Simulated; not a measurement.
## Formation energy and levels of the substitutional impurity Se_B in GaBO3 (R-3c)

Wanted: the transition levels of a substitutional impurity in GaBO3 (R-3c), from a cell of 80 host atoms with 1 B taken out and 1 Se put in.

Method: place-levels on PBEsol runs: charge-transition levels and formation energies with image-charge correction and potential alignment at the atomic sites.

## Step 1: The structure

The cell holds 80 atoms: 16 Ga, 15 B, 48 O and 1 Se. Cell: a = 10.832 Å, b = 10.832 Å, c = 10.832 Å, α = 50.1°, β = 50.1°, γ = 50.1°. It derives from GaBO3 (space group R-3c). Nearest the centre at fractional (0.625, 0.625, 0.125): Se63 at 0.00 Å, O46 at 1.38 Å, O25 at 1.38 Å, O77 at 1.38 Å, O70 at 2.86 Å, O68 at 2.86 Å, O69 at 2.86 Å, O49 at 2.86 Å.

As a file:

```xyz
80
Lattice="4.5849 2.6471 9.4498 -4.5849 2.6471 9.4498 0.0000 -5.2942 9.4498" Properties=species:S:1:pos:R:3 pbc="T T T"
Ga    0.0000    0.0000    7.0874
Ga    0.0000    0.0000    0.0000
B     0.0000    0.0000    3.5437
B     0.0000    0.0000   10.6311
O     0.9120    1.3235    8.2686
O    -1.6022    0.1281    8.2686
O     0.6902   -1.4516    8.2686
O     1.6022   -0.1281    5.9062
O    -0.6902    1.4516    5.9062
O    -0.9120   -1.3235    5.9062
Ga    0.0000   -2.6471   11.8123
Ga    0.0000   -2.6471    4.7249
B     0.0000   -2.6471    8.2686
B     0.0000   -2.6471   15.3560
O     0.9120   -1.3235   12.9935
O    -1.6022   -2.5190   12.9935
O     0.6902   -4.0987   12.9935
O     1.6022   -2.7752   10.6311
O    -0.6902   -1.1955   10.6311
O    -0.9120   -3.9706   10.6311
Ga   -2.2925    1.3235   11.8123
Ga   -2.2925    1.3235    4.7249
B    -2.2925    1.3235    8.2686
B    -2.2925    1.3235   15.3560
O    -1.3804    2.6471   12.9935
O    -3.8947    1.4516   12.9935
O    -1.6022   -0.1281   12.9935
O    -0.6902    1.1955   10.6311
O    -2.9827    2.7752   10.6311
O    -3.2045    0.0000   10.6311
Ga   -2.2925   -1.3235   16.5372
Ga   -2.2925   -1.3235    9.4498
B    -2.2925   -1.3235   12.9935
B    -2.2925   -1.3235   20.0809
O    -1.3804    0.0000   17.7185
O    -3.8947   -1.1955   17.7185
O    -1.6022   -2.7752   17.7185
O    -0.6902   -1.4516   15.3560
O    -2.9827    0.1281   15.3560
O    -3.2045   -2.6471   15.3560
Ga    2.2925    1.3235   11.8123
Ga    2.2925    1.3235    4.7249
B     2.2925    1.3235    8.2686
B     2.2925    1.3235   15.3560
O     3.2045    2.6471   12.9935
O     0.6902    1.4516   12.9935
O     2.9827   -0.1281   12.9935
O     3.8947    1.1955   10.6311
O     1.6022    2.7752   10.6311
O     1.3804    0.0000   10.6311
Ga    2.2925   -1.3235   16.5372
Ga    2.2925   -1.3235    9.4498
B     2.2925   -1.3235   12.9935
B     2.2925   -1.3235   20.0809
O     3.2045    0.0000   17.7185
O     0.6902   -1.1955   17.7185
O     2.9827   -2.7752   17.7185
O     3.8947   -1.4516   15.3560
O     1.6022    0.1281   15.3560
O     1.3804   -2.6471   15.3560
Ga    0.0000    2.6471   16.5372
Ga    0.0000    2.6471    9.4498
Se    0.0000    2.6471   12.9935
B     0.0000    2.6471   20.0809
O     0.9120    3.9706   17.7185
O    -1.6022    2.7752   17.7185
O     0.6902    1.1955   17.7185
O     1.6022    2.5190   15.3560
O    -0.6902    4.0987   15.3560
O    -0.9120    1.3235   15.3560
Ga    0.0000    0.0000   21.2622
Ga    0.0000    0.0000   14.1748
B     0.0000    0.0000   17.7185
B     0.0000    0.0000   24.8058
O     0.9120    1.3235   22.4434
O    -1.6022    0.1281   22.4434
O     0.6902   -1.4516   22.4434
O     1.6022   -0.1281   20.0809
O    -0.6902    1.4516   20.0809
O    -0.9120   -1.3235   20.0809
```

Known beforehand: the electronic dielectric constant, (3.90, 3.90, 3.48), and the static one, (10.39, 10.39, 11.08), from a response run on this crystal (DFPT, PBEsol) at that run's own cell.

The cell's shortest repeat is 9.2 Å.

## Step 2: The runs of each charge state

A transition level is the Fermi level at which two charge states cost the same, so each charge needs its own total energy, at its own relaxed structure.

Each atom starts 0.05 Å or so off its site in a random direction: a symmetric start keeps its symmetry, and would miss off-centre moves and Jahn–Teller distortions. Forces are taken at one point at (¼, ¼, ¼). The cell holds 1 electron fewer than the neutral one, with a uniform background that keeps it neutral on the whole.

The sampling was tested on the host first: at the k-points planned (1x1x1 shifted 0.25 0.25 0.25) its energy lies 0.011 eV an atom from the dense-mesh value, under the bound of 0.02 eV set for this test; that bounds the host's error, not the defect's.

One of the inputs; charge, spin and start change from state to state.

qp1.relax/input.yaml reads:

```yaml
crystal:
  lattice:
    - [2.29245231, 1.32354796, 4.72492267]
    - [-2.29245231, 1.32354796, 4.72492267]
    - [0.0, -2.64709591, 4.72492267]
  atoms:
    - { symbol: Ga, position: [0.5, 0.5, 0.5] }
    - { symbol: Ga, position: [0.0, 0.0, 0.0] }
    - { symbol: B, position: [0.25, 0.25, 0.25] }
    - { symbol: B, position: [0.75, 0.75, 0.75] }
    - { symbol: O, position: [0.94892307, 0.55107693, 0.25] }
    - { symbol: O, position: [0.25, 0.94892307, 0.55107693] }
    - { symbol: O, position: [0.55107693, 0.25, 0.94892307] }
    - { symbol: O, position: [0.75, 0.05107693, 0.44892307] }
    - { symbol: O, position: [0.44892307, 0.75, 0.05107693] }
    - { symbol: O, position: [0.05107693, 0.44892307, 0.75] }
  supercell: [2, 2, 2]
  defects: [{ substitution: { at: 62, symbol: Se } }]
total_charge: 1
basis:
  ecutwfc: 420
  xc_grid: 2
hamiltonian:
  xc: pbesol
kpoints:
  mp_grid: { grid: [1, 1, 1], shift: [0.25, 0.25, 0.25] }
scf:
  occupations: { method: fixed }
  max_iter: 100
output:
  forces: true
  charged_corrections: { epsilon: [3.9, 3.9, 3.48], static_epsilon: [10.39, 10.39, 11.08] }
relax:
  f_tol: 0.02
  max_steps: 80
  random_displacement: { amplitude: 0.05, seed: 761 }
checkpoint:
  write: "../qp1.relax.run"
  compress: false
  write_wavefunctions: true
  write_every: 100000
```

On the command line:

```
$ dft run input.yaml --threads 4 --pin off --max-ram 7536MiB --backend cpu --events-out ev --progress --plain --runs-dir out
```

The relaxed structure is kept and the sampling changed to a 2×2×2 shifted mesh.

The run of this state that the levels use, under PBEsol:

qp1.point/input.yaml reads:

```yaml
crystal:
  checkpoint: "../qp1.relax.run"
  host: checkpoint
total_charge: 1
basis:
  ecutwfc: 420
  xc_grid: 2
hamiltonian:
  xc: pbesol
kpoints:
  mp_grid: { grid: [2, 2, 2], shift: [0.5, 0.5, 0.5] }
scf:
  occupations: { method: fermi_dirac, width: 0.01 }
  max_iter: 100
output:
  forces: true
  eigenvalues: true
  charged_corrections:
    epsilon: [3.9, 3.9, 3.48]
    static_epsilon: [10.39, 10.39, 11.08]
    defect_position: [0.625, 0.625, 0.125]
  eigenstates: { localisation: true }
  populations: true
  band_densities: [{ bands: [v1, v1] }, { bands: [c1, c1] }]
  write_density: true
  write_potential: true
  volumetric_format: npy
  elf: true
checkpoint:
  read: "../qp1.relax.run"
  write: "../qp1.point.run"
  compress: false
  write_wavefunctions: false
  write_every: 100000
```

Relaxations under PBEsol at one point at (¼, ¼, ¼); times on 4 threads of Arm Neoverse V1, shared host:

| charge | moment (μB) | occupations | outcome | steps | largest displacement against the far atoms (Å) | time |
| --- | --- | --- | --- | --- | --- | --- |
| 0 | 1 | fixed | converged | 11 | 0.43 | 5.9 min |
| +1 | 0 | fixed | converged | 9 | 0.64 | 2.2 min |

Single points under PBEsol at a 2×2×2 shifted mesh; times on 4 threads of Arm Neoverse V1, shared host:

| charge | moment (μB) | occupations | outcome | time |
| --- | --- | --- | --- | --- |
| 0 | 1 | fermi-dirac | converged | 3.7 min |
| +1 | 0 | fermi-dirac | converged | 1.8 min |

Distances (Å) from Se63 to the nearest atoms after relaxation with PBEsol:

| charge | moment (μB) | 1. | 2. | 3. | 4. | 5. | 6. |
| --- | --- | --- | --- | --- | --- | --- | --- |
| 0 | 1 | O 1.83 | O 1.83 | O 1.83 | O 2.68 | O 2.68 | O 2.68 |
| +1 | 0 | O 1.74 | O 1.74 | O 1.74 | O 2.39 | O 2.39 | O 2.39 |

## Step 3: place-levels, PBEsol

A charged cell interacts with its images and the background, and its potential has another zero than the host's. place-levels removes the first by a point-charge model, screened by the static dielectric constant since the ions have relaxed around the charge, and the second by comparing potentials at atoms far from the defect.

The host is a run of the defect-free crystal in the same cutoffs, grids and k-points, so that basis and sampling errors cancel in part in the differences. Its band edges come from a run of the primitive cell that searches the zone for them. Chemical potentials are energies per atom of B (alpha-rhombohedral (B12)) and Se (trigonal (grey) selenium), run with the same functional and cutoff.

levels.point.yaml reads:

```yaml
host:
  run: host.point.run
  levels_from: { run: edges.point.run }
states: [q0_M1.point.run, qp1.point.run]
geometry_from:
  q0_M1.point.run: q0_M1.relax.run
  qp1.point.run: qp1.relax.run
  host.point.run: host.relax.run
chemical_potentials:
  B:
    energy: -152.668189
    dataset: "<sha256 of the dataset>"
  Se:
    energy: -5424.207155
    dataset: <sha256 of the dataset>
epsilon: [3.9, 3.9, 3.48]
static_epsilon: [10.39, 10.39, 11.08]
vertical:
  - { from: qp1.point.run, to: qp1.point_neutral.run }
```

On the command line:

```
$ dft place-levels levels.point.yaml -- --threads 4 --pin off --max-ram 7536MiB
```

Numbers of over 12 decimals in the logs are rounded to 6 here.

The program printed:

```text
[... repeated set-up lines and file paths are left out, and long positions are rounded to six places ...]
(+1/0) 3.899 eV above the valence edge, 0.267 eV under the conduction edge
formation energy of charge +1: +4.814 eV with the Fermi level at the valence edge
formation energy of charge 0: +8.713 eV with the Fermi level at the valence edge
vertical +1 to 0: no energy, since no alignment is typed
  the change from vertical[0].from (qp1.point.run) to vertical[0].to (qp1.point_neutral.run): by its potential at epsilon [3.9, 3.9, 3.48] it stands at 0.673 0.673 0.174, with an rms radius of about 4.5 Å (2.6 2.6 2.6 Å across the planes of the cell's [...]
  edges by pbesol of host.levels_from (edges.point.run), its mesh sampled to repeats of 32.09 Å (the valence edge +0.043 eV and the conduction edge -0.057 eV from those of the host's own run), gap 4.166 eV; the host is sampled to repeats of 18.34 Å
  the defect's cells are sampled to repeats of 18.34 Å, like sampling
  charge +1: -94581.8836 eV with its correction of +0.479 eV, at epsilon [10.39, 10.39, 11.08], aligned at sites: +0.2587 eV, mean over 35 atomic sites at or beyond 4.58 Å from the defect at [0.6250, 0.6250, 0.1250], with +0.000000 for the charge's moments [...]
  charge 0: +0.000 eV for its dipole among its images, +0.000 omitted
  of states[1] (qp1.point.run): it parts from the run at its places by a charge that spreads by about 2.6 Å along one vector (1.3 Å or more is wide), by its potential at epsilon [3.9, 3.9, 3.48], taken for that of held ions (one typed too small widens it), [...]
  of states[0] (q0_M1.point.run): its displacements don't fall off away from the defect: farther atoms stand 0.03 Å off the host's places. [...]
  of vertical[0].from (qp1.point.run): its displacements don't fall off away from the defect: farther atoms stand 0.027 Å off the host's places. [...]
  vertical[0].to (qp1.point_neutral.run): levels filled in part (TS 0.005 eV): its energy is of no whole electron's
  of vertical[0].to (qp1.point_neutral.run): its displacements don't fall off away from the defect: farther atoms stand 0.027 Å off the host's places. [...]
```

Elapsed: 0.27 s, on 4 threads of Arm Neoverse V1, shared host.

Levels between the charges placed, in eV above the valence top:

|  | gap (eV) | (+1/0) |
| --- | --- | --- |
| PBEsol | 4.17 | 3.90 |

Corrections by state:

| charge | moment (μB) | image terms and alignment (eV) | band filling (eV) | ε used | over the lowest of its charge, as the program ranks them, band filling apart (eV) |
| --- | --- | --- | --- | --- | --- |
| +1 | 0.0 | 0.479 | - | principal values (10.39, 10.39, 11.08) | 0.000 |
| 0 | 1.0 | 0.000 | - | - | 0.000 |

The charged structures listed were also run neutral, and place-levels reads from each pair, by the potential or the spins, how wide the charge is by which they differ; that can be the carrier of either run.

| charge | rms radius (Å) | spread where it is widest against the cell (Å) | wide from (Å) | reading |
| --- | --- | --- | --- | --- |
| +1 | 4.5 | 2.60 | 1.32 | wide |

The neutral runs of these pairs need not share the spin of the lowest neutral state, and very wide values only mean spread over the cell.

From the program's caveats on the states, each cut to its opening words:

- charge +1: it parts from the run at its places by a charge that spreads by about 2.6 Å along one vector (1.3 Å or more is wide), by its potential at epsilon [3.9, 3.9, [...]
- charge +1: its alignment with the host at atomic sites is doubtful: the mean over the far sites moves by -0.0519 eV from their farther parts to their nearer, more than [...]
- charge +1: its displacements don't fall off away from the defect: farther atoms stand 0.027 Å off the host's places
- charge 0 (1 μB): its displacements don't fall off away from the defect: farther atoms stand 0.03 Å off the host's places

Chemical potentials of the elements' reference phases, run alike. Formation energies (elemental references), with the Fermi level at the valence top and at the conduction bottom (gap 4.17 eV):

| charge | at valence top (eV) | at conduction bottom (eV) | correction included (eV) |
| --- | --- | --- | --- |
| +1 | 4.81 | 8.98 | 0.48 |
| 0 | 8.71 | 8.71 | 0.00 |

```
Fermi level (eV)  lowest formation energy (eV)
            0.00                          4.81
            0.38                          5.19
            0.76                          5.57
            1.14                          5.95
            1.51                          6.33
            1.89                          6.71
            2.27                          7.09
            2.65                          7.47
            3.03                          7.84
            3.41                          8.22
            3.79                          8.60
            4.17                          8.71
```

## Step 4: The same at the relaxations' own k-points

The relaxations' own energies give the levels at their sampling, for comparison.

levels.relax_mesh.yaml reads:

```yaml
host:
  run: host.relax.run
  levels_from: { run: edges.relax.run }
states: [q0_M1.relax.run, qp1.relax.run]
chemical_potentials:
  B:
    energy: -152.668189
    dataset: "<sha256 of the dataset>"
  Se:
    energy: -5424.207155
    dataset: <sha256 of the dataset>
```

On the command line:

```
$ dft place-levels levels.relax_mesh.yaml -- --threads 4 --pin off --max-ram 7536MiB
```

The program printed:

```text
(+1/0) 3.815 eV above the valence edge, 0.351 eV under the conduction edge
formation energy of charge +1: +4.705 eV with the Fermi level at the valence edge
formation energy of charge 0: +8.520 eV with the Fermi level at the valence edge
  edges by pbesol of host.levels_from (edges.relax.run), its mesh sampled to repeats of 32.09 Å (the valence edge +0.028 eV and the conduction edge -0.061 eV from those of the host's own run), gap 4.166 eV; the host is sampled to repeats of 9.17 Å
[... the lines on each state left out ...]
```

Run time: 0.13 s. Hardware: 4 threads.

Levels between neighbouring charges, in eV above the valence top:

|  | gap (eV) | (+1/0) |
| --- | --- | --- |
| one point at (¼, ¼, ¼) | 4.17 | 3.82 |
| a 2×2×2 shifted mesh | 4.17 | 3.90 |

Going from one point at (¼, ¼, ¼) to a 2×2×2 shifted mesh moves the levels that carry no band-filling term by up to 0.08 eV and formation energies against the elements by up to 0.19 eV.

## Step 5: A changed set-up

The levels are placed again with one choice changed, to see how much they rest on it.

levels.try0.yaml is levels.point.yaml with these lines changed:

```diff
-epsilon: [3.9, 3.9, 3.48]
-static_epsilon: [10.39, 10.39, 11.08]
+epsilon: 4.99
+static_epsilon: 14.12
```

On the command line:

```
$ dft place-levels levels.try0.yaml -- --threads 4 --pin off --max-ram 7536MiB
```

The program printed:

```text
(+1/0) 3.936 eV above the valence edge, 0.229 eV under the conduction edge
formation energy of charge +1: +4.777 eV with the Fermi level at the valence edge
formation energy of charge 0: +8.713 eV with the Fermi level at the valence edge
vertical +1 to 0: no energy, since no alignment is typed
[...]
[... the lines on each state left out ...]
```

The job ended after 0.28 s (4 threads of Arm Neoverse V1, shared host).

The change: single dielectric constants in place of the tensors, a third over their means.

Levels in eV above the valence top; the changed ones are not the defect's:

|  | gap (eV) | (+1/0) |
| --- | --- | --- |
| changed | 4.17 | 3.94 |
| as set up | 4.17 | 3.90 |

The largest shift is 0.04 eV.

## Step 6: A changed set-up

The levels are placed again with one choice changed, to see how much they rest on it.

levels.try1.yaml is levels.point.yaml with these lines changed:

```diff
-epsilon: [3.9, 3.9, 3.48]
-static_epsilon: [10.39, 10.39, 11.08]
+epsilon: 1.0001
+static_epsilon: 1.0001
```

On the command line:

```
$ dft place-levels levels.try1.yaml -- --threads 4 --pin off --max-ram 7536MiB
```

The program printed:

```text
(+1/0) 2.539 eV above the valence edge, 1.627 eV under the conduction edge
formation energy of charge +1: +6.174 eV with the Fermi level at the valence edge
formation energy of charge 0: +8.713 eV with the Fermi level at the valence edge
vertical +1 to 0: no energy, since no alignment is typed
[...]
[... the lines on each state left out ...]
```

Wall time 0.27 s (4 threads of Arm Neoverse V1, shared host).

The change: no screening of the image charge.

Levels in eV above the valence top; the changed ones are not the defect's:

|  | gap (eV) | (+1/0) |
| --- | --- | --- |
| changed | 4.17 | 2.54 |
| as set up | 4.17 | 3.90 |

The largest shift is 1.36 eV.

## Step 7: Outcome

| Item | Value |
| --- | --- |
| gap of the host | 4.17 eV (PBEsol) |
| level (plus 1/0) | 3.90 eV above the valence top |
| lowest of the charges placed, just above the valence top (0.02 eV) | +1 |
| lowest of the charges placed, just below the conduction bottom (0.02 eV) | 0 |
| lowest formation energy at mid-gap of the charges run, elemental references | 6.90 eV |

**Reading.** Of the charges placed (0 and +1), the lowest changes at 3.90 eV (+1/0) above the valence top, in a gap of 4.17 eV. (+1/0) lies nearer to a band edge than the share of the finite-size correction in it (0.48 eV), and that correction holds for a localised charge alone. Charges above +1 and below 0 were not placed, so these runs say nothing of levels that involve them. States placed: +1 at 0 μB; 0 at 1 μB. Other spin states or structures, where not listed, weren't placed. Se is taken at its element; compounds, which aren't counted here, bound the chemical potentials and would shift these formation energies. Going from one point at (¼, ¼, ¼) to a 2×2×2 shifted mesh moves the levels that carry no band-filling term by up to 0.08 eV and formation energies against the elements by up to 0.19 eV. The program doubts the alignment of potentials for at least one state, a sign that the cell is small. Limits: PBEsol makes the gap too small and tends to spread out bound carriers; where a gas molecule sets a chemical potential or the host's formation energy, its binding is uncorrected.

[Logs are printed without paths, hosts, clocks, repeated set-up lines and the standing remarks that a program may print on its own settings, such as how far it seeks lower states.]

[Hosts, paths, dates, database ids (printed as entryN), source tags and the programs' standing remarks are cut or masked in the printed files.]

[Where a table of states has a column of steps, it counts the stored structures, which are thinned; the runs took as many ionic steps or more.]

[A defect's name tells the site on which it was built; relaxed atoms can leave that site.]

[For some hosts the program warned that the k-mesh of the response run may be too coarse for force constants and the static dielectric constant; such warnings are not shown here.]
